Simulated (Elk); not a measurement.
## BAs (F-43m): optical spectra by all-electron TDDFT kernels and BSE

Wanted: ε₂ and ε(0) of BAs (F-43m) at five levels, with cost.

Program: Elk 11.2.3 (patched build). Level of theory: PBE with a scissors shift, linear response and BSE, all-electron APW+lo. Results are calculated unless marked as measured.

Report form: the programs' logs are mostly left out.

### 1. The structure

Symmetry: F-43m, No. 216, cubic system. Conventional cell: a = 4.777 Å, b = 4.777 Å, c = 4.777 Å, α = 90.00°, β = 90.00°, γ = 90.00°. Nearest to B lie 4 As at 2.07 Å. Nearest to As lie 4 B at 2.07 Å. Farther neighbours are not listed.

The cell and positions come from the Crystallography Open Database and are kept as given unless a step says otherwise.

### 2. Ground state

elk.in reads:

```
tasks
  0

xctype
  20

rgkmax
  8.5

gmaxvr
  18.0

lmaxapw
  10

lmaxo
  8

nxlo
  2

lorbcnd
  .true.

autolinengy
  .true.

tshift
  .false.

ngridk
  8 8 8

swidth
  0.0005

maxscl
  80

sppath
  './'

avec
  -0.0000000000 4.5136108487 4.5136108487
  4.5136108487 -0.0000000000 4.5136108487
  4.5136108487 4.5136108487 -0.0000000000

atoms
  2
  'B.in'
  1
  0.0000000000 0.0000000000 0.0000000000
  'As.in'
  1
  0.2500000000 0.2500000000 0.2500000000
```

Launch:

```console
> OMP_NUM_THREADS=4 elk > log
```

It took 29 s on 4 threads of Arm Neoverse V1, shared host; peak memory 0.14 GiB.

Gap 1.20 eV, least direct gap 3.28 eV on this mesh.

### 3. TB09 potential

The TB09 potential is fitted to give wider gaps than a GGA at the cost of a density functional; the difference of the two least direct gaps sets the scissors shift.

elk.in: that of step 2 with these lines changed.

```diff
@@ -4,3 +4,3 @@
 xctype
-  20
+  100 208 12
 
@@ -18,9 +18,3 @@
 
-nxlo
-  2
-
 lorbcnd
-  .true.
-
-autolinengy
   .true.
@@ -37,3 +31,12 @@
 maxscl
-  80
+  35
+
+mixtype
+  3
+
+epspot
+  1.e-5
+
+epsengy
+  1.0
```

Launch:

```console
> OMP_NUM_THREADS=4 elk > log
```

Elapsed: 84 s, on 4 threads; peak memory 0.15 GiB.

Gap 1.79 eV, least direct gap 3.84 eV on this mesh. The potential's own target was not met, but the gap had settled. The shift taken is 0.555 eV.

### 4. Shifted mesh for spectra

Spectra converge faster on a mesh shifted off the symmetry points, so the states are solved again there.

elk.in: that of step 3 with these lines changed.

```diff
@@ -4,3 +4,3 @@
 xctype
-  100 208 12
+  20
 
@@ -18,3 +18,9 @@
 
+nxlo
+  2
+
 lorbcnd
+  .true.
+
+autolinengy
   .true.
@@ -25,3 +31,3 @@
 ngridk
-  8 8 8
+  4 4 4
 
@@ -31,12 +37,9 @@
 maxscl
-  35
+  80
 
-mixtype
-  3
+vkloff
+  0.05 0.15 0.25
 
-epspot
-  1.e-5
-
-epsengy
-  1.0
+nempty
+  10
```

Launch:

```console
> OMP_NUM_THREADS=4 elk > log
```

The job ended after 42 s (4 threads; peak memory 0.15 GiB; 2.6 min of CPU time).

Gap 1.40 eV, least direct gap 3.29 eV on this mesh.

### 5. Independent particles

The simplest spectrum: a sum over transitions, no local fields.

elk.in: that of step 4 with these lines changed.

```diff
@@ -1,3 +1,4 @@
 tasks
-  0
+  120
+  121
 
@@ -33,8 +34,2 @@
 
-swidth
-  0.0005
-
-maxscl
-  80
-
 vkloff
@@ -44,2 +39,20 @@
   10
+
+swidth
+  0.00551
+
+scissor
+  0.02039
+
+gmaxrf
+  2.5
+
+wplot
+  256 100 0
+  0.0 0.4718
+
+optcomp
+  1 1
+  2 2
+  3 3
```

Launch:

```console
> OMP_NUM_THREADS=4 elk > log
```

Run time: 1.5 s. Hardware: 4 threads; peak memory 0.1 GiB.

ε(0) = 11.45, tallest peak 53.9 at 6.22 eV.

### 6. RPA with local fields

Local fields come in through the Hartree kernel.

elk.in: that of step 5 with these lines changed.

```diff
@@ -1,4 +1,3 @@
 tasks
-  120
-  121
+  320
 
@@ -47,3 +46,3 @@
 gmaxrf
-  2.5
+  1.5
 
@@ -57,2 +56,5 @@
   3 3
+
+fxctype
+  1
```

Launch:

```console
> OMP_NUM_THREADS=4 elk > log
```

Run time: 3.6 s. Hardware: 4 threads; peak memory 0.1 GiB; 13 s of CPU time.

ε(0) = 11.04, tallest peak 47.5 at 6.22 eV.

### 7. Bootstrap kernel

The bootstrap kernel is long-ranged and tied to the screening, and can bind an exciton.

elk.in: that of step 6 with these lines changed.

```diff
@@ -58,3 +58,3 @@
 fxctype
-  1
+  210
```

Launch:

```console
> OMP_NUM_THREADS=4 elk > log
```

Elapsed: 3.6 s, on 4 threads; peak memory 0.1 GiB; 13 s of CPU time.

ε(0) = 11.89, tallest peak 46.0 at 6.12 eV.

### 8. Adiabatic LDA kernel

A local kernel lacks the 1/q² term that binds excitons in a solid.

elk.in: that of step 7 with these lines changed.

```diff
@@ -58,3 +58,3 @@
 fxctype
-  210
+  3
```

Launch:

```console
> OMP_NUM_THREADS=4 elk > log
```

Wall time 4.5 s (4 threads); peak memory 0.1 GiB; 14 s of CPU time.

ε(0) = 11.15, tallest peak 49.3 at 6.22 eV.

### 9. Inverse dielectric matrix

The static inverse dielectric matrix screens the electron-hole attraction in the next steps.

elk.in: that of step 8 with these lines changed.

```diff
@@ -1,3 +1,3 @@
 tasks
-  320
+  180
 
@@ -46,3 +46,3 @@
 gmaxrf
-  1.5
+  2.5
 
@@ -56,5 +56,2 @@
   3 3
-
-fxctype
-  3
```

Launch:

```console
> OMP_NUM_THREADS=4 elk > log
```

Elapsed: 42 s, on 4 threads; peak memory 0.11 GiB; 2.7 min of CPU time.

### 10. BSE

Light makes an electron and a hole together. The Bethe-Salpeter equation adds their screened attraction and their exchange, in a window of bands around the gap.

elk.in: that of step 9 with these lines changed.

```diff
@@ -1,3 +1,5 @@
 tasks
-  180
+  185
+  186
+  187
 
@@ -57,2 +59,8 @@
 
+nvbse
+  3
+
+ncbse
+  3
+
 sppath
```

Launch:

```console
> OMP_NUM_THREADS=4 elk > log
```

It took 32 s on 4 threads; peak memory 0.12 GiB; 2.3 min of CPU time.

ε(0) = 12.43, tallest peak 37.8 at 4.81 eV; lowest state 3.584 eV.

The ε₂, BSE has structure finer than the step of the table below, so its rows give means over 0.5 eV, whole bins alone (the curve runs from 0 to 12.8 eV). Peaks (eV: height): 4.81: 37.8, 5.77: 37.7.

Broadening 0.15 eV; scissors 0.55 eV from TB09; shifted mesh; transition window only; mean of xx, yy and zz. Limits: finite bands, cutoff and mesh; coarse k mesh; exciton not shown settled in the k mesh. Table of ε₂, BSE by photon energy; means over each step:

| photon energy (eV) | ε₂, BSE |
| --- | --- |
| 0.5 | 0.0733 |
| 1.0 | 0.158 |
| 1.5 | 0.270 |
| 2.0 | 0.443 |
| 2.5 | 0.767 |
| 3.0 | 1.64 |
| 3.5 | 7.38 |
| 4.0 | 17.5 |
| 4.5 | 33.7 |
| 5.0 | 31.9 |
| 5.5 | 27.2 |
| 6.0 | 27.0 |
| 6.5 | 8.37 |
| 7.0 | 6.67 |
| 7.5 | 4.69 |
| 8.0 | 2.40 |
| 8.5 | 1.32 |
| 9.0 | 1.50 |
| 9.5 | 1.73 |
| 10.0 | 1.96 |
| 10.5 | 1.71 |
| 11.0 | 1.46 |
| 11.5 | 1.17 |
| 12.0 | 0.840 |
| 12.5 | 0.611 |

### 11. BSE, triplet (no exchange term)

elk.in: that of step 10 with these lines changed.

```diff
@@ -65,2 +65,5 @@
 
+hxbse
+  .false.
+
 sppath
```

Launch:

```console
> OMP_NUM_THREADS=4 elk > log
```

It took 23 s on 4 threads; peak memory 0.11 GiB.

The lowest triplet lies at 3.542 eV; without spin-orbit coupling triplets are dark, so no spectrum is read.

### 12. BSE, no direct term

elk.in: that of step 11 with these lines changed.

```diff
@@ -65,3 +65,3 @@
 
-hxbse
+hdbse
   .false.
```

Launch:

```console
> OMP_NUM_THREADS=4 elk > log
```

Elapsed: 11 s, on 4 threads; peak memory 0.12 GiB; 52 s of CPU time.

ε(0) = 10.51, tallest peak 48.3 at 6.32 eV; lowest state 3.874 eV.

### 13. BSE, fewer transitions

elk.in: that of step 12 with these lines changed.

```diff
@@ -60,9 +60,6 @@
 nvbse
-  3
+  2
 
 ncbse
-  3
-
-hdbse
-  .false.
+  2
```

Launch:

```console
> OMP_NUM_THREADS=4 elk > log
```

Elapsed: 24 s, on 4 threads; peak memory 0.11 GiB; 1.8 min of CPU time.

ε(0) = 11.06, tallest peak 37.2 at 4.81 eV; lowest state 3.588 eV.

### 14. BSE, beyond Tamm-Dancoff

elk.in: that of step 13 with these lines changed.

```diff
@@ -60,6 +60,9 @@
 nvbse
-  2
+  3
 
 ncbse
-  2
+  3
+
+bsefull
+  .true.
```

Launch:

```console
> OMP_NUM_THREADS=4 elk > log
```

It took 53 s on 4 threads; peak memory 0.14 GiB.

ε(0) = 12.44, tallest peak 37.9 at 4.81 eV; lowest state 3.583 eV.

### 15. BSE, a keyword of another program

elk.in: that of step 14 with these lines changed.

```diff
@@ -65,4 +65,4 @@
 
-bsefull
-  .true.
+nbandso
+  4
```

Launch:

```console
> OMP_NUM_THREADS=4 elk > log
```

The job ended after 0.01 s (4 threads; peak memory 0.05 GiB).

The run stopped with an error after 0.01 s.

The program's words: Error(readinput): invalid block name : nbandso

The fault put into this input: a keyword that this program doesn't know.

### 16. The spectra together

All on the shifted 4×4×4 mesh, broadened by 0.15 eV. Times are wall times on 4 threads of Arm Neoverse V1, shared host, good to a factor of about two. BSE times leave out the screening step.

| level | ε(0) | tallest peak (eV) | height | lowest state (eV) | binding (eV) | time |
| --- | --- | --- | --- | --- | --- | --- |
| independent particles | 11.45 | 6.22 | 53.9 | - | - | 1.5 s |
| RPA with local fields | 11.04 | 6.22 | 47.5 | - | - | 3.6 s |
| bootstrap kernel | 11.89 | 6.12 | 46.0 | - | - | 3.6 s |
| adiabatic LDA kernel | 11.15 | 6.22 | 49.3 | - | - | 4.5 s |
| BSE | 12.43 | 4.81 | 37.8 | 3.584 | 0.265 | 32 s |
| BSE, triplet (no exchange term) | - | - | - | 3.542 | 0.308 | 23 s |
| BSE, no direct term | 10.51 | 6.32 | 48.3 | 3.874 | -0.025 | 11 s |
| BSE, fewer transitions | 11.06 | 4.81 | 37.2 | 3.588 | 0.262 | 24 s |
| BSE, beyond Tamm-Dancoff | 12.44 | 4.81 | 37.9 | 3.583 | 0.267 | 53 s |

### 17. What came out

| Item | Value |
| --- | --- |
| PBE gap | 1.20 eV |
| TB09 gap | 1.79 eV (loop not fully converged; the shift rests on it) |
| lowest exciton, BSE | 3.58 eV (not settled in the k mesh) |
| kernel nearest to BSE | bootstrap kernel |

In words: Judged by the weight under ε₂ up to 1 eV above the direct gap, bootstrap kernel comes nearest to BSE (53 % of it); the others hold 39 % (independent particles), 38 % (adiabatic LDA kernel) and 38 % (RPA with local fields). BSE puts the lowest exciton at 3.58 eV, 0.27 eV under the least direct gap on this mesh; one mesh cell's Coulomb term is 0.31 eV, so the binding is not shown settled. Local fields lower ε(0) from 11.45 to 11.04. BSE gives 12.43 from its narrow window of bands, against 10.51 without the direct term. No kernel puts its tallest peak under the direct gap; smaller peaks under it are not judged by this test. The variant «triplet (no exchange term)» moves the lowest state by −0.042 eV. The variant «no direct term» moves the lowest state by +0.290 eV. The variant «fewer transitions» moves the lowest state by +0.003 eV. The variant «beyond Tamm-Dancoff» moves the lowest state by −0.001 eV. The mesh is coarse, so peak shapes are jagged and only trends between levels carry over. The shifted mesh breaks the symmetry, so axes that should agree can differ.

[Paths, hosts, dates, memory and timing lines, banners, echoed tables and standing remarks are left out of the program output.]

[Logs are printed without paths, hosts, clocks, repeated set-up lines and the standing remarks that a program may print on its own settings, such as how far it seeks lower states.]

[Runs of the session that timed out or met a known fault of the program may be left out.]

[Hosts, paths, dates, database ids (printed as entryN), source tags and the programs' standing remarks are cut or masked in the printed files.]
